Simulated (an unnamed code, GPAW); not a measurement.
# TiSeO (model structure) sheet: optical absorption, part 2 of 2

Aim: how much light one layer of TiSeO (model structure) absorbs, and at which energies. The structure is a model built here, which may or may not match a known phase. The cell is first relaxed with the unnamed code.

GPAW 26.7.0; DFT, RPBE, plane-wave PAW (GPAW data sets), scalar-relativistic, RPA, optical limit.

So far: Starting point; Relaxation.

## 3. Ground state

The self-consistent density comes first; it also tells whether there is a gap, which decides the occupations and the need for a Drude term.

This step: DFT, RPBE, plane-wave PAW (GPAW data sets), scalar-relativistic, ground state (GPAW 26.7.0).

The cell differs from the one that the last finished run ended in (c 29.108 → 18.920 Å).

Contents of gs.py:

```python
from ase import Atoms
from ase.dft.bandgap import bandgap
from gpaw import GPAW, PW, FermiDirac

atoms = Atoms(['Se', 'Ti', 'O'],
              cell=[[3.257354977358, -0.000000003001, 0.000000000000],
                    [-1.628677486080, 2.820952161037, 0.000000000000],
                    [0.000000000000, 0.000000000000, 18.920309110000]],
              scaled_positions=[[0.666666666667, 0.333333333333, 0.566315804900],
                                [0.000000000000, 1.000000000000, 0.472825428700],
                                [0.333333333333, 0.666666666667, 0.433684195100]],
              pbc=[True, True, False])
atoms.calc = GPAW(mode=PW(500), xc='RPBE', kpts={'size': (8, 8, 1), 'gamma': True},
                  occupations=FermiDirac(0.05), maxiter=150, txt='gs.txt')
print('energy (eV)', atoms.get_potential_energy())
print('Fermi level (eV)', atoms.calc.get_fermi_level())
print('valence electrons', atoms.calc.get_number_of_electrons())
print('gap (eV)', bandgap(atoms.calc, output=None)[0])
print('direct gap (eV)', bandgap(atoms.calc, direct=True, output=None)[0])
atoms.calc.write('gs.gpw')
```

The run is started by

```bash
$ OMP_NUM_THREADS=1 python gs.py
```

Numbers of over 12 decimals in the logs are rounded to 6 here.

Output:

```text
__  _  _
 | _ |_)|_||  |
 |__||  | ||/\| - 26.7.0

Versions:
  Python: 3.12.14
  ASE:    3.29.0
  Numpy:  2.5.5
  Scipy:  1.18.1
  Libxc:  7.0.0

Input parameters:
  mode=PW(ecut=500.0),
  kpts=MonkhorstPack(size=(8, 8, 1), gamma=True),
  maxiter=150,
  occupations=Occupations(name='fermi-dirac', width=0.05, fixmagmom=False),
  xc=XC(name='RPBE')

Diagonalizing LCAO Hamiltonian
Converting LCAO to pw mode

               Se
         Ti

            O

Atoms  # Å, Bohr magnetons
|   | symbol |         x |        y |         z |    initial magnetic moments |
| 0 |     Se |  1.628677 | 0.940317 | 10.714870 | ( 0.0000,  0.0000,  0.0000) |
| 1 |     Ti | -1.628677 | 2.820952 |  8.946003 | ( 0.0000,  0.0000,  0.0000) |
| 2 |      O |  0.000000 | 1.880635 |  8.205439 | ( 0.0000,  0.0000,  0.0000) |

Unit cell  # Å
| periodic |         x |         y |         z |   lengths |     angles |
|      yes |  3.257355 | -0.000000 |  0.000000 |  3.257355 |  90.000000 |
|      yes | -1.628677 |  2.820952 |  0.000000 |  3.257355 |  90.000000 |
|       no |  0.000000 |  0.000000 | 18.920309 | 18.920309 | 120.000000 |

Number of symmetries: 6
Symmetry operations  # r_c * U_cc + t_c -> r_c
|   | kind |            matrix            |
| 0 |  σ   |  1, 1, 0,  0,-1, 0,  0, 0, 1 |
| 1 |  E   |  1, 0, 0,  0, 1, 0,  0, 0, 1 |
| 2 |  C3  |  0, 1, 0, -1,-1, 0,  0, 0, 1 |
| 3 |  σ   |  0,-1, 0, -1, 0, 0,  0, 0, 1 |
| 4 |  σ   | -1, 0, 0,  1, 1, 0,  0, 0, 1 |
| 5 |  C3  | -1,-1, 0,  1, 0, 0,  0, 0, 1 |

BZ-sampling:
  Number of BZ points: 64
  Number of IBZ points: 10

  Monkhorst-Pack size: [8, 8, 1]
  Monkhorst-Pack shift: [0.0625, 0.0625, 0.0]

K-points  # in reciprocal-cell coordinates
|   |                                coordinates |     weight |
| 0 | (  0.00000000,   0.00000000,   0.00000000) | 0.01562500 |
| 1 | (  0.12500000,   0.00000000,   0.00000000) | 0.09375000 |
| 2 | (  0.25000000,  -0.12500000,   0.00000000) | 0.09375000 |
| 3 | (  0.25000000,   0.00000000,   0.00000000) | 0.09375000 |
| 4 | (  0.37500000,  -0.12500000,   0.00000000) | 0.18750000 |
| 5 | (  0.37500000,   0.00000000,   0.00000000) | 0.09375000 |
| 6 | (  0.37500000,   0.37500000,   0.00000000) | 0.09375000 |
| 7 | (  0.50000000,   0.25000000,   0.00000000) | 0.09375000 |
| 8 | (  0.50000000,   0.37500000,   0.00000000) | 0.18750000 |
| 9 | (  0.50000000,   0.50000000,   0.00000000) | 0.04687500 |

Plane wave coefficients: 4442
Cutoff: 500.0 eV

Spin-components: 1 (collinear spins)
Bands:           19
Projectors:      16
Spin-degeneracy: 2
Datatype:        complex128

Parallelization:
  kpt:    1
  domain: 1
  band:   1

Density:
  Valence electrons: 24.0
  Components: 1
  Grid points: [18 18 98]
  Charge: 0.0  # |e|

Potential:
  Grid points: [18 18 98]

species:
  Se:
    name:    Selenium
    id:
    Z:       34.0
    valence: 6
    core:    28
    charge:  0.0  # [|e|]
    compensation charges:
      type: gauss
      rc: 0.27  # [Å]
      lmax: 2
    cutoffs:
      filter: 1.77  # [Å]
      core: 2.67  # [Å]
    projectors
    | kind |    occ | energy [eV] | rcut [Å] |
    |   4s |  2.000 |     -17.221 |    0.847 |
    |   4p |  4.000 |      -6.481 |    1.005 |
    |    s |        |       9.991 |    0.847 |
    |    p |        |      20.730 |    1.005 |
    |    d |        |       0.000 |    0.847 |

    Using partial waves for Se as LCAO basis

  Ti:
    name:    Titanium
    id:
    Z:       22.0
    valence: 12
    core:    10
    charge:  0.0  # [|e|]
    compensation charges:
      type: gauss
      rc: 0.38  # [Å]
      lmax: 2
    cutoffs:
      filter: 2.23  # [Å]
      core: 1.02  # [Å]
    projectors
    | kind |    occ | energy [eV] | rcut [Å] |
    |   3s |  2.000 |     -62.726 |    1.270 |
    |   4s |  2.000 |      -4.420 |    1.270 |
    |   3p |  6.000 |     -38.898 |    1.058 |
    |   4p |  0.000 |      -1.472 |    1.058 |
    |   3d |  2.000 |      -4.207 |    1.058 |
    |    d |        |      23.004 |    1.058 |

    Using partial waves for Ti as LCAO basis

  O:
    name:    Oxygen
    id:
    Z:       8.0
    valence: 6
    core:    2
    charge:  0.0  # [|e|]
    compensation charges:
      type: gauss
      rc: 0.21  # [Å]
      lmax: 2
    cutoffs:
      filter: 1.17  # [Å]
      core: 0.83  # [Å]
    projectors
    | kind |    occ | energy [eV] | rcut [Å] |
    |   2s |  2.000 |     -24.041 |    0.688 |
    |   2p |  4.000 |      -8.984 |    0.598 |
    |    s |        |       3.170 |    0.688 |
    |    p |        |      18.228 |    0.598 |
    |    d |        |       0.000 |    0.619 |

    Using partial waves for O as LCAO basis

Reference energy: -91381.659352  # eV

eigensolver:
  PPCG
  Converge bands: occupied
  niter=2

density mixing:
  MSR1-Mixer
  Pratt-step length: 0.05
  Maximum mixing coefficient: 0.75
  Old densities: 10
  SVD Regularization: 0.005
  Good broyden scale: 1.0
  Trust region scale: 1.0
  Backstep threshold: 4.0
  History deletion threshold: 6.0
  Fourier metric: weight=20.0, sigma=0.015

occupation numbers:
  Fermi-Dirac:
    width: 0.0500  # eV

poisson solver:
  ecut: 4000.0  # eV

xc functional:
  name: RPBE with 2 nearest neighbor stencil

convergence criteria:
- Maximum [total energy] change in last 3 cyles: 0.0005 eV / valence electron
- Maximum integral of absolute [dens]ity change: 0.0001 electrons / valence electron
- Maximum integral of absolute [eigenst]ate change: 4e-08 eV^2 / valence electron
maximum number of iterations: 150

SCF iterations
|iter     |      energy | eigst |  dens |
|iter:   1||  -21.887199 | -0.04 |       |
|iter:   2||  -21.121798 | -1.79 | -0.91 |
|iter:   3||  -19.895754 | -1.00 | -0.98 |
|iter:   4||  -20.034852 | -1.27 | -1.38 |
|iter:   5||  -19.744288 | -1.96 | -1.28 |
|iter:   6||  -19.742324 | -2.49 | -1.61 |
|iter:   7||  -19.741051c| -3.04 | -2.08 |
|iter:   8||  -19.741200c| -4.08 | -2.79 |
|iter:   9||  -19.741251c| -4.72 | -3.29 |
|iter:  10||  -19.741245c| -5.25 | -3.82 |
|iter:  11||  -19.741248c| -5.73 | -4.53c|
|iter:  12||  -19.741248c| -6.16 | -5.02c|
|iter:  13||  -19.741248c| -6.59 | -5.59c|
|iter:  14||  -19.741248c| -7.01 | -6.07c|
|iter:  15||  -19.741248c| -7.44c| -6.40c|

Converged in 15 steps
Energy contributions relative to reference atoms: (reference = -91381.659352)

Energy contributions:
  Kinetic:          21.756566
  Coulomb:         -24.230262
  Zero:              0.049116
  External:          0.000000
  Xc:              -17.313423
  Entropy:          -0.006491
  Spinorbit:         0.000000
  ----------------------------
  Free energy:     -19.744494
  Extrapolated:    -19.741248

dipole moment: (-13.449195, 7.764911, -0.047986)  # |e|*Ang

Fermi level: -0.984
Eigenvalues  # (at kpt = [0.000, 0.000, 0.000])
| band index |      eig [eV] | occ [0-2] |
|          0 |       -59.637 |     2.000 |
|        ... |               |           |
|          4 |       -20.764 |     2.000 |
|          5 |       -15.174 |     2.000 |
|          6 |        -6.856 |     2.000 |
|          7 |        -6.856 |     2.000 |
|          8 |        -6.841 |     2.000 |
|          9 |        -4.207 |     2.000 |
|         10 |        -1.027 |     1.405 |
|         11 |        -1.027 |     1.405 |
|         12 |        -0.520 |     0.000 |
|         13 |        -0.519 |     0.000 |
|         14 |        -0.027 |     0.000 |
|         15 |         1.937 |     0.000 |
|         16 |         2.515 |     0.000 |
|         17 |         2.515 |     0.000 |
|         18 |         2.939 |     0.000 |

Gap: 0.188 eV
Transition (v -> c):
  (s=0, k=0, n=11, [0.00, 0.00, 0.00]) -> (s=0, k=7, n=12, [0.50, 0.25, 0.00])
Direct/indirect transitions are different
Direct gap: 0.508 eV
Transition at: (s=0, k=0, n=11, [0.00, 0.00, 0.00])
vacuum-level: 3.279  # V

--- standard output ---
energy (eV) -19.741248
Fermi level (eV) -0.984379
valence electrons 24.0
gap (eV) 0.188297
direct gap (eV) 0.507803
```

This run has no spin polarisation, although Ti can carry a moment.

Numbers from this step:

```
energy                 : -19.74 eV
Fermi energy           : -0.9844 eV
gap on the k-mesh      : 0.1883 eV
direct gap on the mesh : 0.5078 eV
electrons              : 24
```

There is a gap, 0.19 eV on this mesh (points off the mesh can give less), so no carriers' term is needed.

## 4. Bands for the response

At the fixed density, many empty bands are solved on the mesh of the response, since the spectrum sums over them.

This step: DFT, RPBE, plane-wave PAW (GPAW data sets), scalar-relativistic, bands at fixed density (GPAW 26.7.0).

Contents of nscf.py:

```python
from ase.dft.bandgap import bandgap
from gpaw import GPAW, FermiDirac

calc = GPAW('gs.gpw').fixed_density(kpts={'size': (24, 24, 1), 'gamma': True}, nbands=51, convergence={'bands': 45},
                                    occupations=FermiDirac(0.001), txt='nscf.txt')
print('gap (eV)', bandgap(calc, output=None)[0])
print('direct gap (eV)', bandgap(calc, direct=True, output=None)[0])
print('top band over the Fermi level (eV)', min(calc.get_eigenvalues(kpt=k)[44] for k in range(len(calc.get_ibz_k_points()))) - calc.get_fermi_level())
calc.write('full.gpw', mode='all')
```

The run is started by

```bash
$ OMP_NUM_THREADS=1 python nscf.py
```

Output:

```text
Diagonalizing LCAO Hamiltonian
Converting LCAO to pw mode
convergence criteria:
- Maximum integral of absolute [eigenst]ate change: 4e-08 eV^2 / valence electron
maximum number of iterations: 150

SCF iterations
|iter     |      energy | eigst |  dens |
|iter:   1||             | +3.43 |       |
|iter:   2||             | +2.03 |       |
|iter:   3||             | +1.09 |       |
|iter:   4||             | -0.04 |       |
|iter:   5||             | -1.04 |       |
|iter:   6||             | -1.89 |       |
|iter:   7||             | -2.68 |       |
|iter:   8||             | -3.42 |       |
|iter:   9||             | -4.16 |       |
|iter:  10||             | -4.89 |       |
|iter:  11||             | -5.55 |       |
|iter:  12||             | -6.16 |       |
|iter:  13||             | -6.68 |       |
|iter:  14||             | -7.22 |       |
|iter:  15||             | -7.63c|       |
SCF steps: 15
  __  _  _
 | _ |_)|_||  |
 |__||  | ||/\| - 26.7.0

Versions:
  Python: 3.12.14
  ASE:    3.29.0
  Numpy:  2.5.5
  Scipy:  1.18.1
  Libxc:  7.0.0

Input parameters:
  mode=PW(ecut=500.0),
  convergence={'bands': 45},
  gpts=array([18, 18, 98]),
  kpts=MonkhorstPack(size=(24, 24, 1), gamma=True),
  maxiter=150,
  nbands=51,
  occupations=Occupations(name='fermi-dirac', width=0.001, fixmagmom=False),
  parallel={},
  xc=XC(name='RPBE')

--- standard output ---
gap (eV) 0.188297
direct gap (eV) 0.507803
top band over the Fermi level (eV) 17.803301
```

## 5. Dielectric function, RPA

Transitions between filled and empty bands, summed over the zone, give the optical response, so mesh, band count and broadening shape it.

The induced potential is part of this response.

This step: DFT, RPBE, plane-wave PAW (GPAW data sets), scalar-relativistic, RPA, optical limit (GPAW 26.7.0).

Contents of df.py:

```python
from gpaw.response.df import DielectricFunction

df = DielectricFunction('full.gpw', frequencies={'type': 'nonlinear', 'domega0': 0.03, 'omega2': 8},
                        ecut=80,
                        eta=0.2,
                        nbands=45,
                        truncation='2D',
                        txt='df.txt')
for direction in ['x', 'z']:
    df.get_polarizability(xc='RPA', direction=direction, filename=f'df_{direction}.csv')
```

The run is started by

```bash
$ OMP_NUM_THREADS=1 python df.py
```

Output:

```text
Using integrator: PointIntegrator
NonLinearFrequencyDescriptor(from 0.000 to 81.130 eV, 521 points)
Nonperiodic BCs:  [False False  True]
Using integrator: PointIntegrator
NonLinearFrequencyDescriptor(from 0.000 to 81.130 eV, 521 points)
Nonperiodic BCs:  [False False  True]

Calculating chi0 body with:
    Ground state adapter containing:
    Number of spins: 1
    Number of kpoints: 576
    Number of irreducible kpoints: 61
    Number of completely occupied states: 12
    Number of partially occupied states: 12

    Linear response parametrization:
    q_c: [0.0, 0.0, 0.0]
    Number of frequency points: 521
    Planewave cutoff: 80.0
    Number of bands: 45
    Number of planewaves: 309
    Broadening (eta): 0.2

Integrating chi0 body.

Symmetries of q_c:
    Direct symmetries (Uq -> q): 6
    Indirect symmetries (TUq -> q): 6
In total 12 allowed symmetries.

61 groups of equivalent kpoints. 89.409722% reduction.

Integral kind: spectral function

Calculating chi0 optical extensions with:
    Ground state adapter containing:
    Number of spins: 1
    Number of kpoints: 576
    Number of irreducible kpoints: 61
    Number of completely occupied states: 12
    Number of partially occupied states: 12

    Linear response parametrization:
    Number of frequency points: 521
    Planewave cutoff: 80.0
    Number of bands: 45
    Number of planewaves: 309
    Broadening (eta): 0.2
Integrating chi0 head and wings.

Symmetries of q_c:
    Direct symmetries (Uq -> q): 6
    Indirect symmetries (TUq -> q): 6
In total 12 allowed symmetries.

61 groups of equivalent kpoints. 89.409722% reduction.

Integral kind: spectral function wings
```

Read-outs, printed or worked out from the files:

| Item | Value |
| --- | --- |
| static polarisability along x | 13.18 Å |
| strongest absorbance peak | 5.158 eV |
| peak absorbance | 10.40 % |

Some rows of df_x.csv (energy; Re and Im without local fields; Re and Im with them):

```text
0.000000, 13.449790, 0.000000, 13.174631, 0.000000
0.460735, 14.391947, 6.589753, 14.168160, 6.463701
0.943989, 4.654561, 9.295201, 4.448880, 9.339858
1.451455, 1.983523, 6.044449, 1.717083, 6.068575
1.984998, 1.715408, 4.807556, 1.334291, 4.738065
2.546682, 1.211904, 4.587988, 0.916742, 4.317671
3.138794, 0.079111, 2.822081, -0.079210, 2.580777
3.763875, 0.925277, 2.172603, 0.781664, 1.934681
4.424758, 1.582932, 2.797201, 1.511670, 2.524310
5.124608, 0.002201, 3.905042, 0.341213, 3.565707
5.866977, -0.984260, 2.461829, -0.857273, 2.582069
6.655862, -1.011433, 1.451802, -1.101510, 1.595162
7.495775, 0.268505, 1.245868, 0.097563, 1.148915
8.391833, 0.103270, 1.699051, -0.117122, 1.562152
9.349861, -0.451064, 1.871233, -0.475552, 1.508917
10.376517, -0.878759, 1.179457, -0.791388, 1.049972
11.479449, -0.740168, 1.019701, -0.612251, 0.905821
12.667487, -0.619525, 0.792360, -0.538133, 0.683596
13.950874, -0.618640, 0.707704, -0.453216, 0.572036
15.341572, -0.632704, 0.529686, -0.400351, 0.509551
16.853625, -0.552034, 0.345337, -0.414634, 0.423661
```

Values under the direct gap are tails of Lorentzian lines. Table of absorbance of the free sheet, E ∥ x by photon energy; read off at these points:

photon energy (eV), absorbance of the free sheet, E ∥ x (%) and a bar:
```
     0.00        0.0 
     0.50        2.3 #######
     1.00        5.3 ###############
     1.50        5.3 ###############
     2.00        5.7 ################
     2.50        6.4 ##################
     2.70        6.8 ###################
     3.00        5.5 ################
     3.50        4.5 #############
     4.00        4.8 ##############
     4.50        7.1 ####################
     5.00       10.3 ##############################
     5.17       10.4 ##############################
     5.50       10.1 #############################
     6.00        8.2 ########################
     6.50        7.4 #####################
     7.00        4.2 ############
     7.50        5.2 ###############
     8.00        7.4 #####################
     8.50        7.9 #######################
     8.70        8.6 #########################
     9.00        8.2 ########################
     9.50        8.1 #######################
    10.00        7.9 #######################
    10.50        6.1 ##################
    11.00        5.9 #################
    11.50        6.2 ##################
    12.00        5.5 ################
    12.50        5.2 ###############
    13.00        5.0 ##############
    13.50        4.8 ##############
    14.00        4.9 ##############
    14.50        4.6 #############
    15.00        4.4 #############
    15.50        4.7 ##############
    16.00        4.5 #############
    16.50        4.7 #############
    17.00        4.3 ############
    17.50        4.0 ############
```

The Im polarisability per area has structure finer than the step of the table below, so its rows give means over 0.5 eV, whole bins alone (the curve runs from 0 to 17.7 eV). Peaks (eV: height): E ∥ x 0.72: 10.5, 4.98: 3.61; E ∥ z 8.83: 0.170, 14.96: 0.226.

Values under the direct gap are tails of Lorentzian lines. The Im polarisability per area by photon energy; means over each step:

| photon energy (eV) | E ∥ x (Å) | E ∥ z (Å) |
| --- | --- | --- |
| 0.5 | 7.07 | 6.6e-4 |
| 1.0 | 8.85 | 9.7e-4 |
| 1.5 | 5.91 | 0.00131 |
| 2.0 | 4.64 | 0.00186 |
| 2.5 | 4.22 | 0.00275 |
| 3.0 | 3.15 | 0.00422 |
| 3.5 | 2.14 | 0.00609 |
| 4.0 | 2.00 | 0.00750 |
| 4.5 | 2.65 | 0.00955 |
| 5.0 | 3.50 | 0.0118 |
| 5.5 | 3.19 | 0.0144 |
| 6.0 | 2.39 | 0.0263 |
| 6.5 | 1.84 | 0.0457 |
| 7.0 | 1.04 | 0.0427 |
| 7.5 | 1.16 | 0.0475 |
| 8.0 | 1.54 | 0.0625 |
| 8.5 | 1.62 | 0.117 |
| 9.0 | 1.58 | 0.160 |
| 9.5 | 1.48 | 0.131 |
| 10.0 | 1.34 | 0.115 |
| 10.5 | 1.00 | 0.135 |
| 11.0 | 0.920 | 0.171 |
| 11.5 | 0.900 | 0.192 |
| 12.0 | 0.762 | 0.192 |
| 12.5 | 0.689 | 0.204 |
| 13.0 | 0.644 | 0.198 |
| 13.5 | 0.590 | 0.194 |
| 14.0 | 0.573 | 0.204 |
| 14.5 | 0.521 | 0.206 |
| 15.0 | 0.484 | 0.219 |
| 15.5 | 0.499 | 0.189 |
| 16.0 | 0.468 | 0.196 |
| 16.5 | 0.458 | 0.217 |
| 17.0 | 0.416 | 0.238 |

Table of Re polarisability per area by photon energy:

| photon energy (eV) | E ∥ x (Å) | E ∥ z (Å) |
| --- | --- | --- |
| 0.0 | 13.2 | 0.308 |
| 0.5 | 13.7 | 0.308 |
| 1.0 | 3.86 | 0.309 |
| 1.5 | 1.65 | 0.311 |
| 2.0 | 1.30 | 0.313 |
| 2.5 | 1.04 | 0.317 |
| 3.0 | -0.272 | 0.320 |
| 3.5 | 0.393 | 0.325 |
| 4.0 | 1.11 | 0.329 |
| 4.5 | 1.49 | 0.336 |
| 5.0 | 0.684 | 0.343 |
| 5.5 | -0.365 | 0.355 |
| 6.0 | -0.857 | 0.372 |
| 6.5 | -0.965 | 0.370 |
| 7.0 | -0.592 | 0.371 |
| 7.5 | 0.0997 | 0.386 |
| 8.0 | 0.0564 | 0.412 |
| 8.5 | -0.111 | 0.446 |
| 9.0 | -0.389 | 0.370 |
| 9.5 | -0.501 | 0.352 |
| 10.0 | -0.724 | 0.366 |
| 10.5 | -0.728 | 0.400 |
| 11.0 | -0.566 | 0.393 |
| 11.5 | -0.614 | 0.377 |
| 12.0 | -0.625 | 0.358 |
| 12.5 | -0.541 | 0.354 |
| 13.0 | -0.522 | 0.327 |
| 13.5 | -0.506 | 0.342 |
| 14.0 | -0.454 | 0.346 |
| 14.5 | -0.486 | 0.343 |
| 15.0 | -0.400 | 0.334 |
| 15.5 | -0.410 | 0.331 |
| 16.0 | -0.407 | 0.371 |
| 16.5 | -0.411 | 0.388 |
| 17.0 | -0.409 | 0.405 |
| 17.5 | -0.389 | 0.425 |

## 6. Summary of results

```yaml
static_polarisability_along_x: 13.2 Å
strongest_absorbance_peak: 5.16 eV
peak_absorbance: 10.4 %
```

**Reading.** At this level (RPBE, RPA) the TiSeO sheet has a static in-plane polarisability of 13.18 Å and absorbs 5.6 % of green light at normal incidence. In the base run the highest peak of the absorbance is 10.4 % of normally incident light, at 5.16 eV (E ∥ x, up to 18 eV). On the mesh the gap is 0.19 eV and the least direct gap 0.51 eV, so on this mesh the band edges lie at different points. Excitons and phonon-assisted transitions are missing; RPBE gaps are as a rule too small, which pulls the onset down and the polarisability up. The sum runs over mesh points, so small or evenly spaced maxima can still be ripples of the mesh. The curves end at 18 eV, about where the summed bands run out. GPAW gives the polarisability directly, with the Coulomb interaction cut off across the sheet. The gap is small and seen on the mesh alone; bands may touch between the points, and no carriers' term was added. In this version of GPAW the matrix elements of the optical limit are incomplete, which can lower ε − 1 by up to a tenth where first-row anions or d states rule, and shift it by more in d metals.

[Machine, clock and banner lines and Python warnings are left out of the logs.]

[Logs are printed without paths, hosts, clocks, repeated set-up lines and the standing remarks that a program may print on its own settings, such as how far it seeks lower states.]

[Hosts, paths, dates, database ids (printed as entryN), source tags and the programs' standing remarks are cut or masked in the printed files.]
